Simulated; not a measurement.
# BN (Qingsongite): band gap by G0W0 on PBE

Wanted: the gap of BN (Qingsongite) with a many-body correction, and the time that it takes.

Program: an electronic-structure code. Level of theory: PBE, then G0W0 on it, plane waves, PAW. Results are calculated unless marked as measured.

### Step 1. The structure

Symmetry: F-43m, No. 216, cubic system. Conventional cell: a = 3.615 Å, b = 3.615 Å, c = 3.615 Å, α = 90.00°, β = 90.00°, γ = 90.00°. B has 4 N at 1.57 Å nearest. Nearest to N lie 4 B at 1.57 Å. Farther neighbours and most contacts between anions are not listed.

The cell and positions come from the Crystallography Open Database and are kept as given unless a step says otherwise.

### Step 2. The PBE band structure

Levels along a band path and on the mesh show where this functional puts the band edges.

This step: DFT, PBE, plane waves, PAW; PAW set soft_1.

File input.yaml:

```yaml
crystal:
  lattice:
    - [0.0, 1.8075, 1.8075]
    - [1.8075, 0.0, 1.8075]
    - [1.8075, 1.8075, 0.0]
  atoms:
    - { symbol: B, position: [0.0, 0.0, 0.0] }
    - { symbol: "N", position: [0.25, 0.25, 0.25] }
kpoints:
  mp_grid: { grid: [10, 10, 10] }
  band_path:
    path:
      - [[0.0, 0.0, 0.0], [-0.5, -0.5, 0.0], [-0.375, -0.375, 0.25]]
      - [[-0.375, 0.0, 0.375], [0.0, 0.0, 0.0], [0.0, 0.0, 0.5], [-0.5, -0.25, 0.25], [-0.5, -0.5, 0.0]]
    npoints: 10
hamiltonian:
  xc: pbe
  pseudopotentials: { kind: paw, paw: { folder: soft_1 } }
scf:
  occupations: { method: fermi_dirac, width: 0.02 }
  n_extra_bands: 4
output:
  eigenvalues: true
  write_density: true
  write_potential: true
  elf: true
  volumetric_format: npy
```

Command:

```sh
$ dft run input.yaml --threads 3 --pin off --max-ram 92160MiB --backend cuda --events-out ev --progress --plain --runs-dir out --devices 1 --max-vram 13GiB
```

Numbers of over 12 decimals in the logs are rounded to 6 here.

What it wrote:

```text
scf.n_extra_bands = 4 over 4 filled bands (N_el = 8.0): the run solves 8 bands
GPUs: using 1 of 1 available (devices: 1).
Engine: dft, x86_64-unknown-linux-gnu
Pseudopotentials: kind: paw
Pseudopotential: B, paw, valence charge 3, recommended cutoff 420 eV (normal), soft_1/B.paw
Pseudopotential: N, paw, valence charge 5, recommended cutoff 420 eV (normal), soft_1/N.paw
Functional definition: PBE
  parameter kappa = 0.804
  parameter beta = 0.066725
  exchange = pbe_x(kappa = kappa, mu = beta*pi^2/3)
  correlation = pbe_c(beta = beta)
device memory: the entry about to start is reckoned to put 0.9 GiB on a device that reports 46.0 GiB free (of which the cap on the GPU budget leaves the run 13.0 GiB)
GPU FFT provider: cuFFT
GPU libraries: cuBLAS 13.8.2, cuFFT 12.4.0, cuSOLVER 12.3.4
Crystal: 2 atoms, lattice volume = 11.810 Å³
Basis set: ecut = 420 eV, 259 PW (Γ)
Bands: 8, of which v1, the nominal top of the filled ones, is band 4 counted from 1 (3 counted from 0)
Symmetry: 24 space group operations
Space group: F-43m (ITA 216), of the structure as read, at distance tolerance 2.3e-5 Å
k-points: 47 of 1000 (time reversal used)
Non-local potential: B, projectors of the file, l = 0: 2, l = 1: 2, l = 2: 1
Non-local potential: N, projectors of the file, l = 0: 2, l = 1: 2, l = 2: 1
PAW form: soft (Blöchl's): semilocal exchange-correlation on the pseudo side does not see the compensation charge
PAW one-centre angular grid: B, 110 points (default); XC on 64 Gauss nodes
PAW one-centre angular grid: N, 110 points (default); XC on 64 Gauss nodes
Initial density: superposition of atomic densities (chi_scale 0.1, normalization cell, long waves kept (reshape's long-wave potential 0.00 eV rms))
Initial wavefunctions: pseudopotential atomic-orbital guess
GPU buffer pool allocated for 5832 grid points (all kernels)
GPU transforms: local potential and band sums: pruned to the plane-wave sphere, on 18×18×18
Functional: x = pbe(κ = 0.804, μ = 0.219515), c = pbe(β = 0.066725)
SCF iter   1: F=—  HF=-542.931758 eV  |F-HF|=—  |Δ(HF+E_count)|=         —  Δρ=1.45e-1  dr2=2.02e0  ethr=3.10e-3  ⟨swp⟩=4.1  Hψ=2486  notcnv=0
preconditioner: auto → none  [insulator: Δε(μ)=5.735 eV  Ē_g=20.324 eV  σ=0.020 eV  W_gap=1.00  n_scr=0 (ndim 8)  ℏωp=30.6 eV  f_vac=0.000  D(μ)=0.00/eV (n_scr^D=0)  ε∞_Penn≈3.3]
SCF iter   2: F=—  HF=-542.334056 eV  |F-HF|=—  |Δ(HF+E_count)|=   5.98e-1  Δρ=6.42e-2  dr2=2.66e-1  ethr=3.10e-3  ⟨swp⟩=2.0  Hψ=1114  notcnv=0
SCF iter   3: F=—  HF=-542.282406 eV  |F-HF|=—  |Δ(HF+E_count)|=   5.16e-2  Δρ=2.32e-2  dr2=3.79e-2  ethr=3.10e-3  ⟨swp⟩=3.0  Hψ=699  notcnv=0
SCF iter   4: F=—  HF=-542.279112 eV  |F-HF|=—  |Δ(HF+E_count)|=   3.29e-3  Δρ=2.99e-3  dr2=3.72e-4  ethr=4.74e-4  ⟨swp⟩=3.0  Hψ=752  notcnv=0
SCF iter   5: F=—  HF=-542.279256 eV  |F-HF|=—  |Δ(HF+E_count)|=   1.44e-4  Δρ=2.80e-4  dr2=4.46e-6  ethr=4.64e-6  ⟨swp⟩=3.0  Hψ=695  notcnv=0
SCF iter   6: F=—  HF=-542.279258 eV  |F-HF|=—  |Δ(HF+E_count)|=   1.67e-6  Δρ=1.92e-5  dr2=1.06e-8  ethr=1.25e-9  ⟨swp⟩=2.4  Hψ=1812  notcnv=0
SCF iter   7: F=-542.279258 eV  HF=-542.279258 eV  |F-HF|=3.13e-10  |Δ(HF+E_count)|=   2.18e-8  Δρ=2.31e-6  dr2=5.43e-10  ethr=1.33e-10  ⟨swp⟩=1.0  Hψ=1122  notcnv=0
SCF 1 converged in 7 iterations: F = -542.279258 eV  dr2 = 5.43e-10
  greatest PAW one-centre occupation: 0.789 electrons in one spin orbital (limit 2), on the N atom at site 1 (counted from 0), in its partial waves of l = 0
device memory: the entry about to start is reckoned to put 0.5 GiB on a device that reports 50.5 GiB free (of which the cap on the GPU budget leaves the run 13.0 GiB)
NSCF: frozen V_eff on 62 k-points, pencils in batches of 32, up to order 40
SCF converged after 7 iterations
Free energy (F): -542.279258 eV
Harris-Foulkes:  -542.279258 eV  (|F-HF|=3.13e-10)
Internal energy: -542.279258 eV  (E = F + TS)
E sigma→0 (E₀):  -542.279258 eV
Fermi energy:    13.402718 eV
--- Per-component energies (eV) ---
  E_band       = 26.360374
  E_kinetic    = 183.639619
  E_local      = -158.845166  (includes V_loc(G=0)·N_el)
  E_nonlocal   = 42.176470
  E_hartree    = 49.027170
  E_xc         = -93.224979
  E_vxc        = -115.286195  (∫ρ·V_xc dr)
  E_paw        = -206.668697  (= ΣΔE_a)
  E_vpaw       = -23.379350  (= ΣTr[D̂ρ^β])
  E_aug_tail   = 0.000975  (compensation charges beyond the density's cutoff)
  E_ewald      = -358.384650
  E_smearing   = -0.000000  (= −TS)
  E_closure    = 0.000000  (closes the sum)
  Σ components = -542.279258   (vs F -542.279258, Δ=0.00e0)
--- Band table (eV; the first three rows and the last of 47) ---
  k-point 0: bands = ["-9.0632", "11.1695", "11.1695", "11.1695", "19.9949", "19.9949", "19.9949", "21.4911"]
  k-point 1: bands = ["-8.8199", "9.9003", "10.9157", "10.9157", "20.2627", "20.3785", "20.3785", "22.2910"]
  k-point 2: bands = ["-8.1037", "7.1852", "10.3447", "10.3447", "20.6300", "21.1732", "21.1732", "23.9615"]
  k-point 46: bands = ["-3.1991", "3.2666", "4.5866", "4.8000", "19.9374", "24.1890", "25.2856", "27.1924"]
```

Elapsed: 8.7 s, on 1 × NVIDIA H100 80GB HBM3 (shared by 6 runs) with 3 threads of AMD EPYC 7R13 (Zen 3), shared host; peak memory 0.85 GiB.

Numbers from this step:

* filled bands: 4
* gap: 4.467 eV
* valence top at: Γ
* conduction bottom at: X
* least direct gap: 8.825 eV

Over mesh and path the gap is 4.467 eV, from k = Γ to k = (-0.500, -0.500, 0.000). The least direct gap found is 8.825 eV, at k = Γ.

Electronic bands along the path, in eV, zero at the top of the highest nominally filled band; v1 is the highest filled band, c1 the lowest empty one:

```tsv
point	v4	v3	v2	v1	c1	c2	c3	c4
Γ	-20.23	0.00	0.00	0.00	8.83	8.83	8.83	10.32
halfway	-18.27	-3.98	-3.01	-3.01	6.80	11.54	13.44	13.44
X	-14.65	-8.92	-4.90	-4.90	4.47	9.24	17.92	17.92
halfway	-14.57	-8.70	-5.97	-4.69	5.42	10.18	17.33	17.55
U	-14.56	-8.13	-7.66	-4.08	6.92	12.88	15.82	16.67
jump to K	-14.56	-8.13	-7.66	-4.08	6.92	12.88	15.82	16.67
halfway	-18.05	-5.74	-3.92	-1.12	10.65	10.71	11.20	13.55
Γ	-20.23	0.00	0.00	0.00	8.83	8.83	8.83	10.32
halfway	-18.75	-5.48	-1.13	-1.13	9.64	10.34	10.34	13.56
L	-16.01	-10.69	-1.94	-1.94	10.13	10.72	10.72	15.26
halfway	-15.31	-9.69	-4.83	-3.45	9.60	11.17	14.37	15.77
W	-14.34	-7.59	-6.96	-6.50	9.60	13.29	14.50	14.66
halfway	-14.50	-8.50	-5.77	-5.71	6.52	10.90	16.24	17.43
X	-14.65	-8.92	-4.90	-4.90	4.47	9.24	17.92	17.92
```

The electronic bands as a text plot (rows in eV, shown from -8.0 to 10.3 only):

```
    9.9 |+ +     +++   +       + ++++ ++  +++++++++ +++  ++
    9.2 |++         +++      ++   ++++++++++           ++  +   ++
    8.4 | ++                +
    7.6 |   +++            +                                +
    6.9 |      +         ++                                  +
    6.1 |       +       +                                     +
    5.4 |        +     +
    4.6 |         +++++                                        ++
    3.8 |
    3.1 |
    2.3 |
    1.5 |
    0.8 |
    0.0 |**                       ********
   -0.7 |  *                    **  **    ***
   -1.5 |   *                  *  ***    *   ***
   -2.3 |    **              **           *     *****
   -3.0 |    ***            *    ***                **
   -3.8 |      **         **    *          *         ***
   -4.6 |        *********       *                    * *       *
   -5.3 |       *     *        *            *          *      ***
   -6.1 |              *     ** *                       ** ***
   -6.9 |        *      *   *  *             *           ***
   -7.6 |         **     *** **                          ***
         Γ           X  U|K            Γ         L        W     X
```

ELF in the ac plane of a cell with a along [110], b along [-110] and c along [001] of the cube at fractional y = 0.000, with atoms of B and N within 0.2 Å of it. It is the smooth field of the valence electrons, not physical close to the nuclei.

Values, 9 rows by 14 columns, each cell a mean:
```
0.19 0.70 0.85 0.74 0.80 0.83 0.39 0.19 0.70 0.85 0.74 0.80 0.83 0.39
0.44 0.81 0.77 0.37 0.59 0.86 0.62 0.44 0.81 0.77 0.37 0.59 0.86 0.62
0.24 0.60 0.64 0.31 0.49 0.69 0.39 0.24 0.60 0.64 0.31 0.49 0.69 0.39
0.07 0.32 0.63 0.72 0.70 0.48 0.14 0.07 0.32 0.63 0.72 0.70 0.48 0.14
0.03 0.09 0.29 0.48 0.39 0.16 0.04 0.03 0.09 0.29 0.48 0.39 0.16 0.04
0.09 0.07 0.07 0.10 0.08 0.06 0.08 0.09 0.07 0.07 0.10 0.08 0.06 0.08
0.28 0.19 0.08 0.03 0.05 0.13 0.25 0.28 0.19 0.08 0.03 0.05 0.13 0.25
0.31 0.27 0.17 0.09 0.13 0.23 0.30 0.31 0.27 0.17 0.09 0.13 0.23 0.30
0.06 0.29 0.49 0.45 0.48 0.42 0.12 0.06 0.29 0.49 0.45 0.48 0.42 0.12
```
Columns run along a (5.1 Å), rows up along c (3.6 Å), edges of the conventional cell, whose origin can differ from the input's. Atoms in or near the plane, at fractional coordinates: B at (0.50, 0.00), B at (0.00, 0.00), N at (0.75, 0.75), N at (0.25, 0.75).

Valence density in the ac plane of a cell with a along [110], b along [-110] and c along [001] of the cube at fractional y = 0.000, with atoms of B and N within 0.2 Å of it. It is the smooth field of the valence electrons, not physical close to the nuclei.

Values in e/Å³, 9 rows by 14 columns, each cell a mean:
```
0.6 1.0 1.4 1.7 1.5 1.2 0.8 0.6 1.0 1.4 1.7 1.5 1.2 0.8
0.6 1.1 2.5 3.4 3.1 1.6 0.8 0.6 1.1 2.5 3.4 3.1 1.6 0.8
0.3 0.8 2.3 3.4 3.0 1.3 0.4 0.3 0.8 2.3 3.4 3.0 1.3 0.4
0.1 0.3 1.0 1.8 1.4 0.6 0.2 0.1 0.3 1.0 1.8 1.4 0.6 0.2
0.1 0.2 0.3 0.5 0.4 0.2 0.1 0.1 0.2 0.3 0.5 0.4 0.2 0.1
0.2 0.1 0.1 0.1 0.1 0.1 0.2 0.2 0.1 0.1 0.1 0.1 0.1 0.2
0.4 0.3 0.1 0.1 0.1 0.2 0.3 0.4 0.3 0.1 0.1 0.1 0.2 0.3
0.6 0.4 0.2 0.1 0.2 0.3 0.6 0.6 0.4 0.2 0.1 0.2 0.3 0.6
0.5 0.6 0.5 0.4 0.5 0.6 0.6 0.5 0.6 0.5 0.4 0.5 0.6 0.6
```
Columns run along a (5.1 Å), rows up along c (3.6 Å), edges of the conventional cell, whose origin can differ from the input's. Atoms in or near the plane, at fractional coordinates: B at (0.50, 0.00), B at (0.00, 0.00), N at (0.75, 0.75), N at (0.25, 0.75).

(Part 1 of 2 ends here.)

[Paths, hosts, dates, memory and timing lines, banners, echoed tables and standing remarks are left out of the program output.]

[Logs are printed without paths, hosts, clocks, repeated set-up lines and the standing remarks that a program may print on its own settings, such as how far it seeks lower states.]

[Runs of the session that timed out or met a known fault of the program may be left out.]

[Cells called generated may have been cut or substituted from an entry of the Crystallography Open Database or the Materials Project.]

[Hosts, paths, dates, database ids (printed as entryN), source tags and the programs' standing remarks are cut or masked in the printed files.]

[Where an RPA ε∞ is given, it is that of the G0W0 mesh and is not shown converged in it. Names of k-points follow the symmetry that the program found, which can be lower than the space group named. Band edges on a path are those of the sampled points; other points can move an edge, and change direct to indirect where valleys lie close.]

[Hybrid gaps are those of their k-mesh and are not shown converged in it.]
